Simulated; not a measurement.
**Moving the knobs of a GW run on SiO2 (Quartz)**

A base run on SiO2 (Quartz), then changed inputs.

Main program and level: unnamed code; G0W0 on PBE, plane waves, PAW; PAW set soft_1.

Most raw output is cut from this account.

In doubt: masses and optical values from hybrid runs of this build are listed as unsure (step 3), which bears on the screening that GW takes from such a start.

### 1. The starting structure

It takes space group P3_121 (No. 152, trigonal). The conventional cell has a = 4.916 Å, b = 4.916 Å, c = 5.409 Å, α = 90.00°, β = 90.00°, γ = 120.00°. Nearest to Si lie 4 O at 1.61 Å. O has 2 Si at 1.61 Å nearest. Farther neighbours and most contacts between anions are not listed.

The cell and positions come from the Crystallography Open Database and are kept as given unless a step says otherwise.

### 2. The base run: 6×6×2 mesh, 257 empty bands, screening to 100 eV, PAW set soft_1 files

Now the one-shot GW correction: screening in the RPA, then the self-energy of the levels asked for. This step takes PAW set soft_1 files.

File input.yaml:

```yaml
crystal:
  lattice:
    - [4.9158, 0.0, 0.0]
    - [-2.4579, 4.2572076799, 0.0]
    - [0.0, 0.0, 5.4091]
  atoms:
    - { symbol: Si, position: [0.5303, 0.0, 0.3333333333] }
    - { symbol: Si, position: [0.0, 0.5303, 0.6666666667] }
    - { symbol: Si, position: [0.4697, 0.4697, 0.0] }
    - { symbol: O, position: [0.1462, 0.4142, 0.881] }
    - { symbol: O, position: [0.5858, 0.732, 0.2143333333] }
    - { symbol: O, position: [0.268, 0.8538, 0.5476666667] }
    - { symbol: O, position: [0.4142, 0.1462, 0.119] }
    - { symbol: O, position: [0.732, 0.5858, 0.7856666667] }
    - { symbol: O, position: [0.8538, 0.268, 0.4523333333] }
kpoints:
  mp_grid: { grid: [6, 6, 2] }
hamiltonian:
  xc: pbe
  pseudopotentials: { kind: paw, paw: { folder: soft_1 } }
scf:
  occupations: { method: fixed }
gw:
  n_empty_bands: 257
  ecut_chi: 100
  qp_bands: [v3, c3]
  qp_kpoints: band_edges
  screening: { model: contour_deformation }
```

Run with:

```
$ dft run input.yaml --threads 4 --pin off --max-ram 138240MiB --backend cuda --events-out ev --progress --plain --runs-dir out --devices 1 --max-vram 26GiB
```

Run time: 14 s. Hardware: 1 × NVIDIA H100 80GB HBM3 (shared by 3 runs) with 4 threads of AMD EPYC 7R13 (Zen 3), shared host; peak memory 1.3 GiB; 20 s of CPU time.

Numbers from this step:

| Item | Value |
| --- | --- |
| bands summed | 281 |
| RPA ε∞ on this mesh (eigenvalues) | 2.352, 2.352, 2.386 |
| plane waves in the screening matrix | 243 |
| q-points in the mesh | 72 |
| G0W0 gap on the mesh | 8.780 eV |
| k of the valence top | 0.3333, 0.3333, 0 |
| k of the conduction bottom | 0, 0, 0 |
| starting gap on the mesh | 6.000 eV |
| Z at the valence top | 0.8102 |
| Z at the conduction bottom | 0.8684 |
| least direct G0W0 gap on the computed points | 9.160 eV |

The gap on the mesh goes from 6.00 eV to 8.78 eV, a correction of +2.78 eV. Between the two edge states, bare exchange in place of the xc potential would open the gap by 10.51 eV, and correlation takes back 7.73 eV.

### 3. Variant: starting point

This step: G0W0 on r2SCAN0, plane waves, PAW; PAW set soft_1.

Edit input.yaml of step 2 so:

```diff
@@ -18,3 +18,3 @@
 hamiltonian:
-  xc: pbe
+  xc: r2scan0
   pseudopotentials: { kind: paw, paw: { folder: soft_1 } }
```

Run time: 34 s. Hardware: 1 × NVIDIA H100 80GB HBM3 (shared by 3 runs) with 4 threads; peak memory 2.1 GiB; 53 s of CPU time.

The G0W0 gap on the mesh is 9.896 eV.

Against the base:

```csv
setting,base,variant
start,PBE,r2SCAN0
```

```csv
quantity,variant,base
starting gap on the mesh,8.971,6.000
G0W0 gap on the mesh,9.896,8.780
least direct G0W0 gap on the computed points,10.279,9.160
Z at the valence top,0.851,0.810
Z at the conduction bottom,0.900,0.868
```

### 4. Variant: coarser q mesh

This step: G0W0 on PBE, plane waves, PAW; PAW set soft_1.

Edit input.yaml of step 3 so:

```diff
@@ -18,3 +18,3 @@
 hamiltonian:
-  xc: r2scan0
+  xc: pbe
   pseudopotentials: { kind: paw, paw: { folder: soft_1 } }
@@ -28 +28,2 @@
   screening: { model: contour_deformation }
+  q_mesh: [3, 3, 1]
```

It took 7.8 s on 1 × NVIDIA H100 80GB HBM3 (shared by 3 runs) with 4 threads; peak memory 1.3 GiB; 9.9 s of CPU time.

Against the base:

```csv
setting,base,variant
q mesh,-,"[3, 3, 1]"
```

```csv
quantity,variant,base
starting gap on the mesh,6.000,6.000
G0W0 gap on the mesh,8.767,8.780
least direct G0W0 gap on the computed points,9.155,9.160
Z at the valence top,0.809,0.810
Z at the conduction bottom,0.867,0.868
```

### 5. Results

| Quantity | Value |
| --- | --- |
| base | 8.78 eV, 14 s |
| starting point | 9.90 eV, 34 s |
| coarser q mesh | 8.77 eV, 7.8 s |

In words: Starting point: the gap moves by +1.12 eV and the time by a factor of 2.5 (the plane-wave cutoff goes from 420 to 500 eV). Coarser q mesh: the gap moves by −0.01 eV; such settings are too crude to quote. All runs here use a coarse mesh and modest cutoffs; they test settings and are not final values. The 6×6×2 mesh is coarse for this cell (its supercell is 11 Å along the shortest edge). The RPA ε∞ on it, from the PBE start, is 2.35 and 2.39; such meshes misread the long-range screening, most where the gap is narrow.

[Paths, hosts, dates, memory and timing lines, banners, echoed tables and standing remarks are left out of the program output.]

[Logs are printed without paths, hosts, clocks, repeated set-up lines and the standing remarks that a program may print on its own settings, such as how far it seeks lower states.]

[Runs of the session that timed out or met a known fault of the program may be left out.]

[Cells called generated may have been cut or substituted from an entry of the Crystallography Open Database or the Materials Project.]

[Hosts, paths, dates, database ids (printed as entryN), source tags and the programs' standing remarks are cut or masked in the printed files.]
